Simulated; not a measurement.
## SnSe2 (layers cut from the bulk crystal): band gap by G0W0 on PBE

Wanted: the fundamental gap of SnSe2 (layers cut from the bulk crystal) with a many-body correction, and what it costs.

Main program and level: unnamed code; PBE, then G0W0 on it, plane waves, PAW.

This is a report of a sequence of runs, with most program output left out.

## (1) Set-up

The cell holds 3 atoms: 2 Se and 1 Sn. Cell: a = 3.811 Å, b = 3.811 Å, c = 33.300 Å, α = 90.0°, β = 90.0°, γ = 120.0°. It derives from SnSe2. Vacuum lies along c.

Coordinates:

```cif
data_structure
_symmetry_space_group_name_H-M 'P 1'
_symmetry_Int_Tables_number 1
_cell_length_a 3.8110
_cell_length_b 3.8110
_cell_length_c 33.3000
_cell_angle_alpha 90.000
_cell_angle_beta 90.000
_cell_angle_gamma 120.000
_cell_volume 418.84
loop_
_atom_site_label
_atom_site_type_symbol
_atom_site_fract_x
_atom_site_fract_y
_atom_site_fract_z
_atom_site_occupancy
Se1 Se 0.33333 0.66667 0.45412 1
Sn2 Sn 0.00000 0.00000 0.50000 1
Se3 Se 0.66667 0.33333 0.54588 1
```

The start is a generated structure, not a measured one. At the settings of the band run the largest force is still 0.08 eV/Å. The Coulomb interaction is cut off across the vacuum.

## (2) Relaxing the structure

A relaxation at this level of theory: leftover forces would pass straight into the levels.

This step: DFT, PBE-D3(BJ), plane waves, PAW; PAW set soft_1.

Contents of input.yaml:

```yaml
crystal:
  lattice:
    - [3.811, 0.0, 0.0]
    - [-1.9055, 3.3004228138, 0.0]
    - [0.0, 0.0, 33.3]
  atoms:
    - { symbol: Se, position: [0.33333333, 0.66666667, 0.4541182028] }
    - { symbol: Sn, position: [0.0, 0.0, 0.5] }
    - { symbol: Se, position: [0.66666667, 0.33333333, 0.5458817972] }
  periodic: [true, true, false]
kpoints:
  mp_grid: { grid: [6, 6, 1] }
hamiltonian:
  xc: pbe
  dispersion: d3bj
  pseudopotentials: { kind: paw, paw: { folder: soft_1 } }
scf:
  occupations: { method: fermi_dirac, width: 0.02 }
relax:
  f_tol: 0.01
  max_steps: 100
  cell: {}
output:
  write_density: true
  write_potential: true
  elf: true
  volumetric_format: npy
```

The run is started by

```sh
$ dft run input.yaml --threads 2 --pin off --max-ram 92160MiB --backend cuda --events-out ev --progress --plain --runs-dir out --devices 1 --max-vram 13GiB
```

The job ended after 10 s (1 × NVIDIA H100 80GB HBM3 (shared by 6 runs) with 2 threads of AMD EPYC 7R13 (Zen 3), shared host; peak memory 1.1 GiB).

Step by step:

```csv
step,energy less that of the first step (eV),largest force component (eV/Å),volume (Å³)
1,0.0000,0.7779,418.84
2,0.0758,1.0656,418.77
3,-0.0588,0.0711,422.32
4,-0.0593,0.0046,422.46
5*,-0.0594,0.0047,422.46
```

Relaxation steps marked * repeat the geometry before them on a plane-wave basis chosen anew for their cell, so energy and pressure can jump there. Relaxation step 2 was tried and not accepted.

The run keeps the 12 symmetry operations that it works with, so distortions that break them were not tested.

```csv
cell as run,before,after,change
a (Å),3.811,3.827,+0.4 %
b (Å),3.811,3.827,+0.4 %
```

The atoms that moved most (Å, along periodic axes as changes of fractional coordinates times the final cell, across vacuum about the mean position):

```csv
atom,dx,dy,dz,length
Se1,0.000,0.000,-0.071,0.071
Se3,0.000,0.000,0.071,0.071
```

The relaxed structure:

```xyz
3
Lattice="3.8274 0.0000 0.0000 -1.9137 3.3146 0.0000 0.0000 0.0000 33.3000" Properties=species:S:1:pos:R:3
Se    0.0000    2.2098   15.0509
Sn    0.0000    0.0000   16.6500
Se    1.9137    1.1049   18.2491
```

## (3) The PBE band structure

The cheap functional maps the bands first; the places of the edges decide which points the dearer methods must see.

This step: DFT, PBE, plane waves, PAW; PAW set soft_1.

The cell differs from the one that the last finished run ended in (c 33.300 → 29.600 Å).

Contents of input.yaml:

```yaml
crystal:
  lattice:
    - [3.8274010816, 0.0, 0.0]
    - [-1.9137005408, 3.3146265671, 0.0]
    - [0.0, 0.0, 29.6]
  atoms:
    - { symbol: Se, position: [0.3333333333, 0.6666666667, 0.4459770115] }
    - { symbol: Sn, position: [0.0, 0.0, 0.5] }
    - { symbol: Se, position: [0.6666666667, 0.3333333333, 0.5540229885] }
  periodic: [true, true, false]
kpoints:
  mp_grid: { grid: [6, 6, 1] }
  band_path:
    path:
      - [0, 0, 0]
      - [0.5, 0, 0]
      - [0.3333333333333, 0.3333333333333, 0]
      - [0, 0, 0]
    npoints: 10
hamiltonian:
  xc: pbe
  pseudopotentials: { kind: paw, paw: { folder: soft_1 } }
scf:
  occupations: { method: fermi_dirac, width: 0.02 }
  n_extra_bands: 5
output:
  eigenvalues: true
  forces: true
  stress: true
  write_density: true
  write_potential: true
  elf: true
  volumetric_format: npy
```

Wall time 5.6 s (1 × NVIDIA H100 80GB HBM3 (shared by 6 runs) with 2 threads); peak memory 1 GiB.

Numbers from this step:

- filled bands: 23
- gap: 0.7715 eV
- valence top at: k = (0.100, 0.000, 0.000)
- conduction bottom at: M
- least direct gap: 1.117 eV
- cell height: 29.60 Å
- thickness between outer atoms: 3.198 Å
- ionisation potential (top face): 5.964 eV
- electron affinity (top face): 5.193 eV

The gap is indirect, with the least direct gap 0.35 eV higher.

The electronic bands at the labelled points (eV, zero at the top of the highest nominally filled band):

```csv
point,band 20,band 21,band 22,band 23,band 24,band 25,band 26,band 27
Γ,-0.46,-0.46,-0.07,-0.07,1.59,3.12,4.62,4.62
halfway,-1.90,-1.55,-0.87,-0.10,1.84,4.08,5.46,5.51
M,-2.33,-2.19,-0.75,-0.34,0.77,4.08,5.34,5.62
halfway,-3.05,-2.56,-0.89,-0.72,1.53,5.06,5.22,5.71
K,-3.64,-3.27,-0.88,-0.88,1.79,5.21,5.21,6.58
halfway,-2.79,-1.47,-0.94,-0.51,2.17,4.68,5.04,5.59
Γ,-0.46,-0.46,-0.07,-0.07,1.59,3.12,4.62,4.62
```

ELF in the ca plane at fractional y = 0.000, with atoms of Sn within 0.2 Å of it. It is the smooth field of the valence electrons, not physical close to the nuclei.

Ten even steps from '0' (0.00) to '9' (0.73), each cell a mean:
```
00000000000000000001232000232100000000000000
00000000000000000112343222343211000000000000
00000000000000012456764333467654210000000000
00000000000000135899986323689997521000000000
00000000000000147999986213689999741000000000
00000000000000136899986323689998631000000000
00000000000000024678875333578876420000000000
00000000000000001234553333355432100000000000
00000000000000000001333101332100000000000000
00000000000000000001232000232000000000000000
```
Columns run along c (16.0 Å, from fractional 0.20 to 0.74 of the cell), rows up along a (3.8 Å). Atoms in or near the plane, at fractional coordinates: Sn at (0.50, 0.00).

Valence density in the ca plane at fractional y = 0.000, with atoms of Sn within 0.2 Å of it. It is the smooth field of the valence electrons, not physical close to the nuclei.

Ten steps, logarithmic in the rise over the least value, from '0' (0 e/Å³) to '9' (11 e/Å³), each cell a mean:
```
00000000000000000000126898521000000000000000
00000000000000000001123666321100000000000000
00000000000000000011222232222110000000000000
00000000000000000112222111222211000000000000
00000000000000000122322111223221000000000000
00000000000000000122222111222221000000000000
00000000000000000112222222222210000000000000
00000000000000000011123444321110000000000000
00000000000000000001125787421100000000000000
00000000000000000000126999621000000000000000
```
Columns run along c (16.0 Å, from fractional 0.20 to 0.74 of the cell), rows up along a (3.8 Å). Atoms in or near the plane, at fractional coordinates: Sn at (0.50, 0.00).

## (4) The quasiparticle correction

Now the one-shot GW correction: screening in the RPA, then the self-energy of the levels asked for. This step takes PAW set soft_1 files.

This step: G0W0 on PBE, plane waves, PAW; PAW set soft_1.

input.yaml, the sections that differ from step 3:

```yaml
kpoints:
  mp_grid: { grid: [6, 6, 1] }
scf:
  occupations: { method: fixed }
  convergence: { dr2_threshold: 1.0e-10 }
gw:
  n_empty_bands: 446
  ecut_chi: 65.0
  qp_bands: [v2, c2]
  qp_kpoints: band_edges
  screening: { model: contour_deformation }
# crystal, hamiltonian: as in step 3
# output: removed
```

Elapsed: 20 s, on 1 × NVIDIA H100 80GB HBM3 (shared by 6 runs) with 2 threads; peak memory 1.9 GiB.

Numbers from this step:

* bands summed: 469
* plane waves in the screening matrix: 477
* q-points in the mesh: 36
* G0W0 gap on the mesh: 1.702 eV
* k of the valence top: 0, 0.1667, 0
* k of the conduction bottom: 0, -0.5, 0
* starting gap on the mesh: 0.7831 eV
* Z at the valence top: 0.7148
* Z at the conduction bottom: 0.7426
* least direct G0W0 gap on the computed points: 2.067 eV

The gap on the mesh goes from 0.78 eV to 1.70 eV, a correction of +0.92 eV. Between the two edge states, bare exchange in place of the xc potential would open the gap by 5.11 eV, and correlation takes back 4.19 eV.

Limits: finite bands, cutoff and mesh; coarse mesh for a sheet; no spin-orbit coupling. v1 is the top filled band, c1 the lowest empty one. The levels before and after the correction (eV, zero at the valence-band top of each column):

```csv
,conduction bottom,valence top
Kohn-Sham,0.78,0.00
G0W0,1.70,0.00
```

```csv
,level,occupation,energy (eV)
Kohn-Sham,(0 0.167 0) v2,2,-0.962
Kohn-Sham,(0 0.167 0) v1,2,0.000
Kohn-Sham,(0 0.167 0) c1,0,2.248
Kohn-Sham,(0 0.167 0) c2,0,3.870
Kohn-Sham,(0 -0.5 0) v2,2,-0.741
Kohn-Sham,(0 -0.5 0) v1,2,-0.334
Kohn-Sham,(0 -0.5 0) c1,0,0.783
Kohn-Sham,(0 -0.5 0) c2,0,4.092
G0W0,(0 0.167 0) v2,2,-1.086
G0W0,(0 0.167 0) v1,2,0.000
G0W0,(0 0.167 0) c1,0,3.293
G0W0,(0 0.167 0) c2,0,4.793
G0W0,(0 -0.5 0) v2,2,-0.849
G0W0,(0 -0.5 0) v1,2,-0.365
G0W0,(0 -0.5 0) c1,0,1.702
G0W0,(0 -0.5 0) c2,0,5.010
```

The parts of the quasiparticle energy at the two band edges (eV; QP = start + Σx + Σc − Vxc):

```csv
run,edge,start,Σx,Σc,Vxc,Z,QP
G0W0,valence top,-5.98,-17.47,1.60,-15.46,0.71,-6.39
G0W0,conduction bottom,-5.19,-10.71,-2.59,-13.82,0.74,-4.68
```

The mesh misses an edge: the PBE gap is 0.78 eV on it and 0.77 eV over path and its own mesh together. Taking the shift of +0.92 eV as rigid gives 1.69 eV for the zone.

## (5) What spin-orbit coupling does to the gap

The many-body steps leave out spin-orbit coupling, so its effect is taken from a two-component run, with twice the bands.

This step: DFT, PBE with spin-orbit coupling, plane waves, PAW; PAW set soft_1.

Contents of input.yaml:

```yaml
crystal:
  lattice:
    - [3.8274010816, 0.0, 0.0]
    - [-1.9137005408, 3.3146265671, 0.0]
    - [0.0, 0.0, 29.6]
  atoms:
    - { symbol: Se, position: [0.3333333333, 0.6666666667, 0.4459770115] }
    - { symbol: Sn, position: [0.0, 0.0, 0.5] }
    - { symbol: Se, position: [0.6666666667, 0.3333333333, 0.5540229885] }
  periodic: [true, true, false]
kpoints:
  mp_grid: { grid: [6, 6, 1] }
  band_path:
    path:
      - [0.0, 0.0, 0.0]
      - [0.5, 0.0, 0.0]
      - [0.3333333333, 0.3333333333, 0.0]
      - [0.1, 0.0, 0.0]
    npoints: 1
hamiltonian:
  xc: pbe
  pseudopotentials: { kind: paw_fr, paw: { folder: soft_1 } }
scf:
  occupations: { method: fermi_dirac, width: 0.02 }
  n_extra_bands: 10
magnetization:
  noncollinear: true
  spin_orbit: true
output:
  eigenvalues: true
  forces: true
  stress: true
  write_density: true
  write_potential: true
  elf: true
  volumetric_format: npy
```

Wall time 9.8 s (1 × NVIDIA H100 80GB HBM3 (shared by 6 runs) with 2 threads); peak memory 1.2 GiB.

Numbers from this step:

| Property | Result |
| --- | --- |
| gap | 0.7255 eV |
| valence top at | Γ |
| conduction bottom at | M |
| least direct gap | 1.104 eV |
| cell height | 29.60 Å |
| thickness between outer atoms | 3.198 Å |
| ionisation potential (top face) | 5.900 eV |
| electron affinity (top face) | 5.175 eV |

The gap stands −0.05 eV against PBE.

With spin-orbit coupling the PBE gap goes from 0.772 eV to 0.726 eV, a change of −0.046 eV, read at the same corners and edge points and on the mesh. Added to the G0W0 gap, 1.690 eV (1.702 eV on the mesh, less 0.012 eV for edges off it), it gives 1.644 eV.

## (6) What came out

```json
{
 "PBE gap": "0.77 eV, indirect",
 "G0W0 gap on the mesh": "1.70 eV, from k = (0.000, 0.167, 0.000) to k = (0.000, -0.500, 0.000)",
 "G0W0 gap over the zone (rigid shift)": "1.69 eV",
 "with the spin-orbit change": "1.64 eV",
 "GW settings": "6×6×1 mesh, 446 empty bands, screening to 65 eV, PAW set soft_1 files",
 "known limits": "not at the basis limit; coarse mesh for a sheet"
}
```

**Reading.** G0W0 changes the gap by +0.92 eV, from 0.78 eV to 1.70 eV on the mesh: the valence edge shifts by −0.41 eV and the conduction edge by +0.51 eV on the run's own scale; in a sheet such absolute shifts are far from their band limit. Z is 0.71 and 0.74 at the edges, as usual for well-defined quasiparticles. The GW step took 20 s, about 3.6 times the 5.6 s of the PBE step. The run is at finite bands, cutoff and mesh; with a second rung (207 bands and 36 eV gave 1.68 eV, 469 bands and 65 eV 1.70 eV), a line in one over the bands estimates the limit at 1.72 eV on this mesh. The mesh in the plane is coarse for a sheet; gap and any exciton binding can still move on denser ones.

[Paths, hosts, dates, memory and timing lines, banners, echoed tables and standing remarks are left out of the program output.]

[Logs are printed without paths, hosts, clocks, repeated set-up lines and the standing remarks that a program may print on its own settings, such as how far it seeks lower states.]

[Runs of the session that timed out or met a known fault of the program may be left out.]

[Cells called generated may have been cut or substituted from an entry of the Crystallography Open Database or the Materials Project.]

[Hosts, paths, dates, database ids (printed as entryN), source tags and the programs' standing remarks are cut or masked in the printed files.]
